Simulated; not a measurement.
## GaFe3: parallel and opposed starts

Wanted: the moments of GaFe3 and the energy of each order that was tried.

Main program and level: unnamed code; LDA; plane-wave spin-polarised DFT, collinear, default PAW files, self-consistent single point.

### Step 1. Starting point

Symmetry: Fm-3m, No. 225, cubic system. Conventional cell: a = 5.783 Å, b = 5.783 Å, c = 5.783 Å, α = 90.00°, β = 90.00°, γ = 90.00°. Ga has 8 Fe at 2.50 Å nearest. Fe has 8 Fe at 2.50 Å nearest. Nearest to Fe lie 4 Ga at 2.50 Å and 4 Fe at 2.50 Å. Farther neighbours are not listed.

### Step 2. Order 1, typed as ferro +++

The density is converged from the given moments; the state reached depends on that start.

All moments start parallel, the simplest order.

input.yaml reads:

```yaml
crystal:
  lattice:
    - [0.0, 2.891594, 2.891594]
    - [2.891594, 0.0, 2.891594]
    - [2.891594, 2.891594, 0.0]
  atoms:
    - { symbol: Ga, position: [0.0, 0.0, 0.0] }
    - { symbol: Fe, position: [0.5, 0.5, 0.5], spin: 2.8 }
    - { symbol: Fe, position: [0.75, 0.75, 0.75], spin: 2.8 }
    - { symbol: Fe, position: [0.25, 0.25, 0.25], spin: 2.8 }
magnetization:
  spin_polarized: true
kpoints:
  mp_grid: { grid: [14, 14, 14] }
hamiltonian:
  xc: lda
scf:
  occupations: { method: fermi_dirac, width: 0.15 }
  lower_state_search: "off"
checkpoint:
  write: ground.run
  compress: false
  write_wavefunctions: false
  write_every: 100000
output:
  write_density: true
  write_potential: true
  elf: true
  volumetric_format: npy
```

The run is started by

```sh
> dft run input.yaml --threads 2 --pin off --max-ram 5120MiB --backend cpu --events-out ev --progress --plain --runs-dir out
```

Numbers of over 12 decimals in the logs are rounded to 6 here.

The program printed:

```text
band count auto-derived: 43 (N_el = 61.0; filled up to band 31; 42 by the electrons, moments and atoms)
Engine: dft, aarch64-unknown-linux-gnu
Pseudopotentials: kind: paw
Pseudopotential: Ga, paw, valence charge 13, recommended cutoff 420 eV (normal), Ga.paw
Pseudopotential: Fe, paw, valence charge 16, recommended cutoff 420 eV (normal), Fe.paw
Functional definition: SPW92
  exchange = slater_x
  correlation = pw_c
Crystal: 4 atoms, lattice volume = 48.355 Å³
Basis set: ecut = 420 eV, 941 PW (Γ)
Bands: 43, of which v1, the nominal top of the filled ones, is band 31 counted from 1 (30 counted from 0)
Symmetry: 48 space group operations
Space group: Fm-3m (ITA 225), of the structure as read, at distance tolerance 3.6e-5 Å
Magnetic group: BNS 225.116 (UNI 1618), of the structure as read, at distance tolerance 3.6e-5 Å
k-points: 104 of 2744
Non-local potential: Ga, projectors of the file, l = 0: 2, l = 1: 2, l = 2: 3, l = 3: 1
Non-local potential: Fe, projectors of the file, l = 0: 3, l = 1: 2, l = 2: 3, l = 3: 1
PAW form: soft (Blöchl's): semilocal exchange-correlation on the pseudo side does not see the compensation charge
PAW frozen core: Ga, regenerated for the run's functional, and the local potential with it (the file was generated under x = pbe(κ = 0.804, μ = 0.219515), c = pbe(β = 0.066725))
PAW frozen core: Fe, regenerated for the run's functional, and the local potential with it (the file was generated under x = pbe(κ = 0.804, μ = 0.219515), c = pbe(β = 0.066725))
PAW one-centre angular grid: Ga, 590 points (default); XC on 64 Gauss nodes
PAW one-centre angular grid: Fe, 590 points (default); XC on 64 Gauss nodes
Initial density: superposition of atomic densities (chi_scale 0.1, normalization cell)
Starting moments: Σ|m| = 8.4 μB on 3 of 4 sites
Initial wavefunctions: pseudopotential atomic-orbital guess
Functional: x = slater, c = lda
iter 1 solved again at ethr=1.74e-3 eV; its pass at ethr=3.10e-3 eV (dr2=1.06e0 eV) is discarded
SCF iter   1: F=—  HF=-16967.274279 eV  |F-HF|=—  |Δ(HF+E_count)|=         —  Δρ=4.52e-2 (↑4.52e-2 ↓3.85e-2)  dr2=1.06e0  dr2_m=5.64e-1  M=6.707 μB ∫|m|=6.921 μB  β_m=0.30  ethr=1.74e-3  ⟨swp⟩=1.3  Hψ=39811  notcnv=0
preconditioner: auto → Kerker (q_TF=auto, 2.836 Å⁻¹)  [metal: Δε(μ)=0.002 eV  Ē_g=11.372 eV  σ=0.150 eV  W_gap=0.00  n_scr=14 (ndim 8)  ℏωp=32.5 eV  f_vac=0.000  D(μ)=3.82/eV (n_scr^D=58)]
spin=Collinear: Kerker preconditioning applied to the charge; magnetization (m = ρ↑ − ρ↓) channel mixes plain (no charge-response kernel on spin).
SCF iter   2: F=—  HF=-16967.224775 eV  |F-HF|=—  |Δ(HF+E_count)|=   4.95e-2  Δρ=3.62e-2 (↑3.62e-2 ↓2.83e-2)  dr2=5.92e-1  dr2_m=3.39e-1  M=6.602 μB ∫|m|=6.856 μB  β_m=0.30  ethr=1.74e-3  ⟨swp⟩=2.0  Hψ=13432  notcnv=0
SCF iter   3: F=—  HF=-16967.089298 eV  |F-HF|=—  |Δ(HF+E_count)|=   1.35e-1  Δρ=2.92e-2 (↑2.08e-2 ↓2.92e-2)  dr2=1.96e-1  dr2_m=2.39e-1  M=6.495 μB ∫|m|=6.789 μB  β_m=0.30  ethr=9.70e-4  ⟨swp⟩=2.1  Hψ=15492  notcnv=0  defer=45
SCF iter   4: F=—  HF=-16967.128425 eV  |F-HF|=—  |Δ(HF+E_count)|=   3.91e-2  Δρ=1.69e-2 (↑1.69e-2 ↓1.65e-2)  dr2=3.53e-2  dr2_m=1.15e-1  M=6.465 μB ∫|m|=6.772 μB  β_m=0.30  ethr=3.22e-4  ⟨swp⟩=2.0  Hψ=11407  notcnv=0  defer=148
SCF iter   5: F=—  HF=-16967.151060 eV  |F-HF|=—  |Δ(HF+E_count)|=   2.26e-2  Δρ=1.61e-2 (↑1.28e-2 ↓1.61e-2)  dr2=1.28e-2  dr2_m=9.01e-2  M=6.387 μB ∫|m|=6.715 μB  β_m=0.30  ethr=5.79e-5  ⟨swp⟩=2.0  Hψ=9757  notcnv=0  defer=148
SCF iter   6: F=—  HF=-16967.166809 eV  |F-HF|=—  |Δ(HF+E_count)|=   1.57e-2  Δρ=1.15e-2 (↑1.15e-2 ↓1.14e-2)  dr2=2.49e-3  dr2_m=5.69e-2  M=6.344 μB ∫|m|=6.682 μB  β_m=0.30  ethr=2.11e-5  ⟨swp⟩=2.1  Hψ=11254  notcnv=0  defer=148
SCF iter   7: F=—  HF=-16967.176307 eV  |F-HF|=—  |Δ(HF+E_count)|=   9.50e-3  Δρ=1.03e-2 (↑9.90e-3 ↓1.03e-2)  dr2=1.12e-3  dr2_m=4.50e-2  M=6.290 μB ∫|m|=6.639 μB  β_m=0.30  ethr=4.08e-6  ⟨swp⟩=2.3  Hψ=13200  notcnv=0  defer=148
SCF iter   8: F=—  HF=-16967.183112 eV  |F-HF|=—  |Δ(HF+E_count)|=   6.80e-3  Δρ=8.92e-3 (↑8.50e-3 ↓8.92e-3)  dr2=1.42e-3  dr2_m=3.34e-2  M=6.249 μB ∫|m|=6.604 μB  β_m=0.30  ethr=1.83e-6  ⟨swp⟩=1.4  Hψ=8975  notcnv=0  defer=148
SCF iter   9: F=—  HF=-16967.188392 eV  |F-HF|=—  |Δ(HF+E_count)|=   5.28e-3  Δρ=8.01e-3 (↑8.01e-3 ↓5.63e-3)  dr2=1.78e-2  dr2_m=1.74e-2  M=6.234 μB ∫|m|=6.589 μB  β_m=0.30  ethr=1.83e-6  ⟨swp⟩=2.0  Hψ=14379  notcnv=0  defer=148
[...]
Mixer restart at iter 10: flushing history
spin-set hold released at iteration 10 (site moments contracting): the magnetisation degrees of freedom join the quasi-Newton model from the next iteration; the mixer history was flushed
SCF iter  11: F=—  HF=-16967.191920 eV  |F-HF|=—  |Δ(HF+E_count)|=   1.96e-3  Δρ=5.87e-3 (↑5.87e-3 ↓4.96e-3)  dr2=5.45e-4  dr2_m=1.29e-2  M=6.168 μB ∫|m|=6.531 μB  β_m=0.65  ethr=1.69e-6  ⟨swp⟩=1.6  Hψ=9678  notcnv=0  defer=150
SCF iter  12: F=—  HF=-16967.206906 eV  |F-HF|=—  |Δ(HF+E_count)|=   1.50e-2  Δρ=1.64e-2 (↑6.78e-3 ↓1.64e-2)  dr2=2.20e-1  dr2_m=2.07e-2  M=6.042 μB ∫|m|=6.418 μB  β_m=0.19  ethr=8.94e-7  ⟨swp⟩=2.6  Hψ=16406  notcnv=0  defer=156  recentre
SCF iter  13: F=—  HF=-16967.195167 eV  |F-HF|=—  |Δ(HF+E_count)|=   1.17e-2  Δρ=3.76e-3 (↑3.76e-3 ↓3.32e-3)  dr2=9.56e-5  dr2_m=5.52e-3  M=6.104 μB ∫|m|=6.468 μB  β_m=0.51  ethr=8.94e-7  ⟨swp⟩=2.4  Hψ=16962  notcnv=0  defer=229
SCF iter  14: F=—  HF=-16967.197311 eV  |F-HF|=—  |Δ(HF+E_count)|=   2.14e-3  Δρ=2.77e-4 (↑2.77e-4 ↓1.67e-4)  dr2=3.08e-5  dr2_m=1.27e-5  M=5.992 μB ∫|m|=6.350 μB  β_m=0.62  ethr=1.57e-7  ⟨swp⟩=2.3  Hψ=16694  notcnv=0  defer=348
SCF iter  15: F=—  HF=-16967.197327 eV  |F-HF|=—  |Δ(HF+E_count)|=   1.66e-5  Δρ=2.12e-4 (↑1.64e-4 ↓2.12e-4)  dr2=5.79e-5  dr2_m=1.24e-6  M=5.989 μB ∫|m|=6.345 μB  β_m=0.76  ethr=5.05e-8  ⟨swp⟩=1.5  Hψ=10353  notcnv=0  defer=378
SCF iter  16: F=—  HF=-16967.197326 eV  |F-HF|=—  |Δ(HF+E_count)|=   1.09e-6  Δρ=9.48e-5 (↑9.48e-5 ↓5.97e-5)  dr2=7.31e-6  dr2_m=5.63e-7  M=5.989 μB ∫|m|=6.344 μB  β_m=0.65  ethr=5.05e-8  ⟨swp⟩=2.4  Hψ=10583  notcnv=0  defer=378
SCF iter  17: F=—  HF=-16967.197325 eV  |F-HF|=—  |Δ(HF+E_count)|=   9.71e-7  Δρ=5.73e-5 (↑1.69e-5 ↓5.73e-5)  dr2=2.79e-6  dr2_m=1.98e-7  M=5.989 μB ∫|m|=6.344 μB  β_m=0.82  ethr=1.20e-8  ⟨swp⟩=2.2  Hψ=11347  notcnv=0  defer=378
SCF iter  18: F=—  HF=-16967.197325 eV  |F-HF|=—  |Δ(HF+E_count)|=   4.15e-8  Δρ=5.00e-5 (↑2.29e-5 ↓5.00e-5)  dr2=2.67e-6  dr2_m=8.54e-8  M=5.989 μB ∫|m|=6.344 μB  β_m=0.91  ethr=4.57e-9  ⟨swp⟩=1.0  Hψ=8502  notcnv=0  defer=378
SCF iter  19: F=-16967.197325 eV  HF=-16967.197325 eV  |F-HF|=2.59e-9  |Δ(HF+E_count)|=   1.36e-7  Δρ=1.94e-6 (↑1.76e-6 ↓1.94e-6)  dr2=2.96e-9  dr2_m=5.19e-10  M=5.989 μB ∫|m|=6.344 μB  ethr=1.64e-10  ⟨swp⟩=6.2  Hψ=28323  notcnv=0
SCF 1 converged in 19 iterations: F = -16967.197325 eV  dr2 = 2.96e-9
  greatest PAW one-centre occupation: 1.003 electrons in one spin orbital (limit 2), on the Fe atom at site 1 (counted from 0), in its partial waves of l = 1
SCF converged after 19 iterations
Magnetization: 5.9890 μB (33.4945 up, 27.5055 down)
Absolute magnetization: 6.3427 μB (∫|ρ↑−ρ↓|, with the PAW one-centre terms)
Spin contamination: 0.0897 ħ² per cell (⟨S²⟩ above its minimum at these occupations)
Per-site moments (μB) at R_I (Å): [(-0.054407, 1.032980), (2.387674, 1.032980), (1.857531, 1.032980), (1.857531, 1.032980)]
Free energy (F): -16967.197325 eV
Harris-Foulkes:  -16967.197325 eV  (|F-HF|=2.59e-9)
Internal energy: -16966.893335 eV  (E = F + TS)
E sigma→0 (E₀):  -16967.045330 eV
Entropy (-TS):   -0.303990 eV (-75.997 meV/atom)
Fermi energy:    16.698185 eV
--- Per-component energies (eV) ---
  E_band       = -655.153806
  E_kinetic    = 1171.344326
  E_local      = -7954.412164  (includes V_loc(G=0)·N_el)
  E_nonlocal   = 1096.709771
  E_hartree    = 3428.332421
  E_xc         = -420.508957
  E_vxc        = -513.785740  (∫ρ·V_xc dr)
  E_paw        = -5830.960927  (= ΣΔE_a)
  E_vpaw       = -1311.673126  (= ΣTr[D̂ρ^β])
  E_aug_tail   = 0.002559  (compensation charges beyond the density's cutoff)
  E_ewald      = -8460.333451
  E_core_change = 2.933087  (= ΣΔE_core)
  E_smearing   = -0.303990  (= −TS)
  E_closure    = -0.000000  (closes the sum)
  Σ components = -16967.197325   (vs F -16967.197325, Δ=0.00e0)
--- Band table (eV; the first three rows and the last of 208) ---
  k-point 0 ↑: bands = [... 27 lower, 15.6233, 15.9436, 15.9436, 15.9436, 16.1484, 16.1484, 21.0707, 22.0013, ... 8 higher]
  k-point 1 ↑: bands = [... 27 lower, 15.6156, 15.8541, 15.8874, 15.8874, 16.1662, 16.1662, 20.6896, 21.7733, ... 8 higher]
  k-point 2 ↑: bands = [... 27 lower, 15.5868, 15.6274, 15.7680, 15.7680, 16.1818, 16.1818, 19.7873, 21.5227, ... 8 higher]
  k-point 103 ↓: bands = [... 27 lower, 16.4963, 17.0841, 17.6137, 17.7237, 17.8283, 17.8649, 18.3685, 18.4232, ... 8 higher]
```

The job ended after 21 s (2 threads of Arm Neoverse V1, shared host; peak memory 0.55 GiB; 41 s of CPU time).

Reading the cycles: dr2 is the Hartree energy of the density residual (eV), the measure of convergence; HF is the Harris–Foulkes estimate of the energy, which meets the free energy F at convergence.

Site moment by atom:

```tsv
atom	site moment (μB)
Ga1	-0.05
Fe2	2.39
Fe3	1.86
Fe4	1.86
```

The run ends ferromagnetic, with moments up to 2.39 μB.

Spin density in the ac plane of the conventional cell at fractional y = 0.000, with atoms of Ga and Fe within 0.2 Å of it.

Ten even steps from '0' (0.0 e/Å³) to '9' (4.7 e/Å³), each cell a mean:
```
0000001572000000
0000000110000000
0000000000000000
0000000000000000
0000000000000000
0000000000000000
3100000000000002
9300000000000017
7200000000000015
1000000000000001
0000000000000000
0000000000000000
0000000000000000
0000000000000000
0000000231000000
0000001793000000
```
Columns run along a (5.8 Å), rows up along c (5.8 Å), edges of the conventional cell, whose origin can differ from the input's. Atoms in or near the plane, at fractional coordinates: Ga at (0.00, 0.00), Ga at (0.50, 0.50), Fe at (0.50, 0.00), Fe at (0.00, 0.50).

Valence density in the ac plane of the conventional cell at fractional y = 0.000, with atoms of Ga and Fe within 0.2 Å of it. It is the smooth field of the valence electrons, not physical close to the nuclei.

Ten steps, logarithmic in the rise over the least value, from '_' (0 e/Å³) to '@' (34 e/Å³), each cell a mean:
```
%%++..______==%%%%**::______--##
==::________::==++--..______..--
________________..______________
________________________________
________________________________
::..__________......________..::
##++..______::++**--..______--**
@@##::______==%%@@**..____..++%%
%%**::______--##%%++..______==%%
++--..______..--==::________::==
..______________________________
________________________________
________________________________
....________..::::..__________..
**--..______--**##++..______::++
@@**..____..++%%@@##::______==%%
```
Columns run along a (5.8 Å), rows up along c (5.8 Å), edges of the conventional cell, whose origin can differ from the input's. Atoms in or near the plane, at fractional coordinates: Ga at (0.00, 0.00), Ga at (0.50, 0.50), Fe at (0.50, 0.00), Fe at (0.00, 0.50).

ELF in the ac plane of the conventional cell at fractional y = 0.000, with atoms of Ga and Fe within 0.2 Å of it. It is the smooth field of the valence electrons, not physical close to the nuclei.

Values, 16 rows by 16 columns, each cell a mean:
```
0.06 0.13 0.26 0.34 0.29 0.17 0.34 0.65 0.72 0.48 0.20 0.22 0.35 0.30 0.19 0.07
0.17 0.24 0.31 0.37 0.34 0.24 0.23 0.34 0.37 0.27 0.20 0.30 0.37 0.34 0.27 0.19
0.29 0.32 0.36 0.36 0.35 0.32 0.24 0.17 0.15 0.20 0.29 0.35 0.35 0.37 0.34 0.30
0.34 0.36 0.36 0.33 0.33 0.35 0.34 0.29 0.27 0.32 0.35 0.34 0.33 0.35 0.37 0.35
0.19 0.26 0.33 0.34 0.33 0.36 0.37 0.34 0.33 0.36 0.37 0.34 0.34 0.35 0.30 0.22
0.21 0.20 0.25 0.33 0.36 0.36 0.31 0.26 0.25 0.28 0.34 0.37 0.35 0.29 0.20 0.20
0.54 0.38 0.20 0.26 0.36 0.32 0.24 0.13 0.10 0.18 0.28 0.36 0.32 0.20 0.27 0.48
0.80 0.54 0.21 0.19 0.34 0.29 0.17 0.06 0.14 0.10 0.25 0.33 0.27 0.15 0.37 0.72
0.72 0.48 0.20 0.22 0.35 0.30 0.19 0.07 0.06 0.13 0.26 0.34 0.29 0.17 0.34 0.65
0.37 0.27 0.20 0.30 0.37 0.34 0.27 0.19 0.17 0.24 0.31 0.37 0.34 0.24 0.23 0.34
0.15 0.20 0.29 0.35 0.35 0.37 0.34 0.30 0.29 0.32 0.36 0.36 0.35 0.32 0.24 0.17
0.27 0.32 0.35 0.34 0.33 0.35 0.37 0.35 0.34 0.36 0.36 0.33 0.33 0.35 0.34 0.29
0.33 0.36 0.37 0.34 0.34 0.35 0.30 0.22 0.19 0.26 0.33 0.34 0.33 0.36 0.37 0.34
0.25 0.28 0.34 0.37 0.35 0.29 0.20 0.20 0.21 0.20 0.25 0.33 0.36 0.36 0.31 0.26
0.10 0.18 0.28 0.36 0.32 0.20 0.27 0.48 0.54 0.38 0.20 0.26 0.36 0.32 0.24 0.13
0.14 0.10 0.25 0.33 0.27 0.15 0.37 0.72 0.80 0.54 0.21 0.19 0.34 0.29 0.17 0.06
```
Columns run along a (5.8 Å), rows up along c (5.8 Å), edges of the conventional cell, whose origin can differ from the input's. Atoms in or near the plane, at fractional coordinates: Ga at (0.00, 0.00), Ga at (0.50, 0.50), Fe at (0.50, 0.00), Fe at (0.00, 0.50).

### Step 3. Run 2 (ferri +−−)

Opposed moments come next; the k mesh has the same density, so that energies compare.

input.yaml, the sections that differ from step 2:

```yaml
crystal:
  lattice:
    - [0.0, 2.891594, 2.891594]
    - [2.891594, 0.0, 2.891594]
    - [2.891594, 2.891594, 0.0]
  atoms:
    - { symbol: Ga, position: [0.0, 0.0, 0.0] }
    - { symbol: Fe, position: [0.5, 0.5, 0.5], spin: 2.8 }
    - { symbol: Fe, position: [0.75, 0.75, 0.75], spin: -2.8 }
    - { symbol: Fe, position: [0.25, 0.25, 0.25], spin: -2.8 }
# magnetization, kpoints, hamiltonian, scf, checkpoint: as in step 2
# output: removed
```

The program printed:

```text
[...]
Crystal: 4 atoms, lattice volume = 48.355 Å³
Basis set: ecut = 420 eV, 941 PW (Γ)
Bands: 43, of which v1, the nominal top of the filled ones, is band 31 counted from 1 (30 counted from 0)
Symmetry: 48 space group operations
[...]
k-points: 104 of 2744
[...]
Starting moments: Σ|m| = 8.4 μB on 3 of 4 sites
[...]
SCF iter  30: F=—  HF=-16966.880379 eV  |F-HF|=—  |Δ(HF+E_count)|=   8.64e-4  Δρ=2.15e-2 (↑2.15e-2 ↓1.89e-2)  dr2=1.09e-2  dr2_m=1.79e-1  M=2.794 μB ∫|m|=2.949 μB  β_m=0.30  ethr=8.48e-7  ⟨swp⟩=2.0  Hψ=15762  notcnv=0  defer=436
[...]
spin-set hold was let go at iteration 30 (at or past its limit, not by a criterion on the site moments or on the charge that they waited for): the magnetisation degrees of freedom join the quasi-Newton model from the next iteration; the mixer history was flushed
SCF iter  31: F=—  HF=-16966.897817 eV  |F-HF|=—  |Δ(HF+E_count)|=   1.74e-2  Δρ=2.30e-2 (↑1.67e-2 ↓2.30e-2)  dr2=3.59e-2  dr2_m=1.71e-1  M=2.851 μB ∫|m|=2.984 μB  β_m=0.65  ethr=8.48e-7  ⟨swp⟩=2.0  Hψ=15869  notcnv=0  defer=437
[...]
SCF iter  53: F=-16967.197325 eV  HF=-16967.197325 eV  |F-HF|=2.30e-8  |Δ(HF+E_count)|=   7.35e-9  Δρ=4.77e-6 (↑3.91e-6 ↓4.77e-6)  dr2=2.40e-8  dr2_m=1.87e-9  M=5.989 μB ∫|m|=6.344 μB  ethr=1.64e-10  ⟨swp⟩=2.1  Hψ=15938  notcnv=0
SCF 1 converged in 53 iterations: F = -16967.197325 eV  dr2 = 2.40e-8
[...]
SCF converged after 53 iterations
Magnetization: 5.9890 μB (33.4945 up, 27.5055 down)
Absolute magnetization: 6.3427 μB (∫|ρ↑−ρ↓|, with the PAW one-centre terms)
[...]
Per-site moments (μB) at R_I (Å): [(-0.054408, 1.032980), (2.387669, 1.032980), (1.857535, 1.032980), (1.857535, 1.032980)]
Free energy (F): -16967.197325 eV
[...]
Internal energy: -16966.893334 eV  (E = F + TS)
E sigma→0 (E₀):  -16967.045330 eV
Entropy (-TS):   -0.303991 eV (-75.998 meV/atom)
Fermi energy:    16.698230 eV
[...]
```

It took 49 s on 2 threads; peak memory 0.56 GiB.

Site moment by atom:

```tsv
atom	site moment (μB)
Ga1	-0.05
Fe2	2.39
Fe3	1.86
Fe4	1.86
```

The run ends ferromagnetic, with moments up to 2.39 μB; some typed moments turned over.

### Step 4. Order 3, typed as antiferro q=(0,1/2,1/2) +−+−−+

Wavevectors q are in fractions of the reciprocal vectors of the first cell as typed.

This order needs a doubled cell of 8 atoms.

input.yaml, the sections that differ from step 3:

```yaml
crystal:
  lattice:
    - [0.0, 2.891594, 2.891594]
    - [5.783188, 0.0, 5.783188]
    - [5.783188, 2.891594, 2.891594]
  atoms:
    - { symbol: Ga, position: [0.0, 0.0, 0.0] }
    - { symbol: Ga, position: [0.0, 0.5, 0.0] }
    - { symbol: Fe, position: [0.5, 0.0, 0.5], spin: 2.8 }
    - { symbol: Fe, position: [0.5, 0.5, 0.5], spin: -2.8 }
    - { symbol: Fe, position: [0.75, 0.0, 0.75], spin: 2.8 }
    - { symbol: Fe, position: [0.75, 0.5, 0.75], spin: -2.8 }
    - { symbol: Fe, position: [0.25, 0.0, 0.25], spin: -2.8 }
    - { symbol: Fe, position: [0.25, 0.5, 0.25], spin: 2.8 }
kpoints:
  mp_grid: { grid: [14, 7, 14] }
# magnetization, hamiltonian, scf, checkpoint: as in step 3
```

The program printed:

```text
[...]
Per-site moments (μB) at R_I (Å): [(-0.00115958, 1.032980), (0.00115958, 1.032980), (2.271249, 1.032980), (-2.271249, 1.032980), (1.616230, 1.032980), (-1.616230, 1.032980), (-1.616230, 1.032980), (1.616230, 1.032980)]
Free energy (F): -33933.925314 eV
[...]
Internal energy: -33933.211741 eV  (E = F + TS)
E sigma→0 (E₀):  -33933.568527 eV
Entropy (-TS):   -0.713573 eV (-89.197 meV/atom)
Fermi energy:    16.795634 eV
[...]
[key lines of the parts left out:]
SCF converged after 23 iterations
Magnetization: 0.0000 μB (61.0000 up, 61.0000 down)
```

Elapsed: 2.4 min, on 2 threads; peak memory 1.4 GiB; 4.8 min of CPU time.

Site moment by atom:

```tsv
atom	site moment (μB)
Ga1	0.00
Ga2	0.00
Fe3	2.27
Fe4	-2.27
Fe5	1.62
Fe6	-1.62
Fe7	-1.62
Fe8	1.62
```

The run ends antiferromagnetic, with moments up to 2.27 μB, 58.7 meV an atom above the first run in free energy.

(Continued in part 2 of 2.)

[Logs and program files are shortened in this print: banners, set-up blocks, solver, clock and traceback lines can be left out without a mark of their own.]

[Logs are printed without paths, hosts, clocks, repeated set-up lines and the standing remarks that a program may print on its own settings, such as how far it seeks lower states.]

[Hosts, paths, dates, database ids (printed as entryN), source tags and the programs' standing remarks are cut or masked in the printed files.]

[Where a cell is said to come from a database of computed structures, the database is the Materials Project.]
